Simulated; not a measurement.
## Ge (Fd-3m, 2 atoms in the cell): free strain along [100] against strain, fitted and tested on a withheld row

System: Ge (Fd-3m, 2 atoms in the cell), 2 Ge in the cell. From the study “Ge (Fd-3m, 2 atoms in the cell): modes against uniaxial strain along [001]”.

Method: DFT LDA, scalar-relativistic, plane waves, PAW; PAW set soft_1. Settings shared by all rows: cutoff 420 eV, Gaussian occupations. At strain (%) -4, 3 and 4 the gap on the mesh is under 0.05 eV, where mesh and smearing no longer suit, so these members are left out. The PAW files were made for PBE; the program adapts parts of them to the functional of the run, but their partial waves stay those of PBE, an approximation that was not tested in this session. Only the zone centre was solved, so an instability at another wavevector cannot show here. The k mesh is shifted off Γ, so the gap on the mesh misses a band edge that lies there.

Stress is positive in compression; energies are extrapolated to zero smearing, and E0 is that at rest; members with a gap under 0.05 eV are left out; the edges not held and the atoms are relaxed in each cell; all runs use 12×12×12 k points and Gaussian smearing of 0.015 eV.

The table, with one value held back:

| strain (%) | free strain along [100] (%) |
| --- | --- |
| -3 | 0.893 |
| -2 | 0.581 |
| -1 | 0.283 |
| 0 | 0.000 |
| 1 | ? |
| 2 | -0.526 |

**Question.** What free strain along [100] should the row at strain = 1 % hold? Fit a suitable law to the other rows.

**Law.** A free edge answers a strain in proportion at first, so a parabola holds the ratio and its change. In symbols, y = c0 + c1 x + c2 x², both in %, with free strain along [100] in %.

**Fit.** Least squares on 5 rows gives c0 = -4.1384e-4, c1 = -0.27675 and c2 = 0.0070029.

| strain (%) | computed | fit | computed − fit |
| --- | --- | --- | --- |
| -3 | 0.893 | 0.8929 | 0.0001 |
| -2 | 0.581 | 0.5811 | -0.0001 |
| -1 | 0.283 | 0.2833 | -0.0003 |
| 0 | 0.000 | -0.0004 | 0.0004 |
| 2 | -0.526 | -0.5259 | -0.0001 |

At zero strain the ratio is −c1 = 0.277, the Poisson ratio for this pair of directions.

**Prediction.** At strain = 1 % the law predicts -0.2702 %. The computed value is -0.270 %, within one unit of its last digit of the prediction. The row lies between fitted rows, so this is an interpolation. The miss is of the size of the rounding of the printed values.

Wall times in the study that this comes from, which may hold more runs than are used here (LDA, Ge, 2 atoms, cutoff 420 eV), all on 4 threads of Intel Xeon 6975P-C (Granite Rapids), shared host:

| run | k-mesh | runs | wall time |
| --- | --- | --- | --- |
| cell relaxation | 14×14×14 | 1 | 3.9 s |
| cell relaxation | 12×12×12 | 6 | 4.7 to 14 s each |
| DFPT phonons | 12×12×12 | 6 | 13 to 30 s each |

[Hosts, paths, dates, database ids (printed as entryN), source tags and the programs' standing remarks are cut or masked in the printed files.]
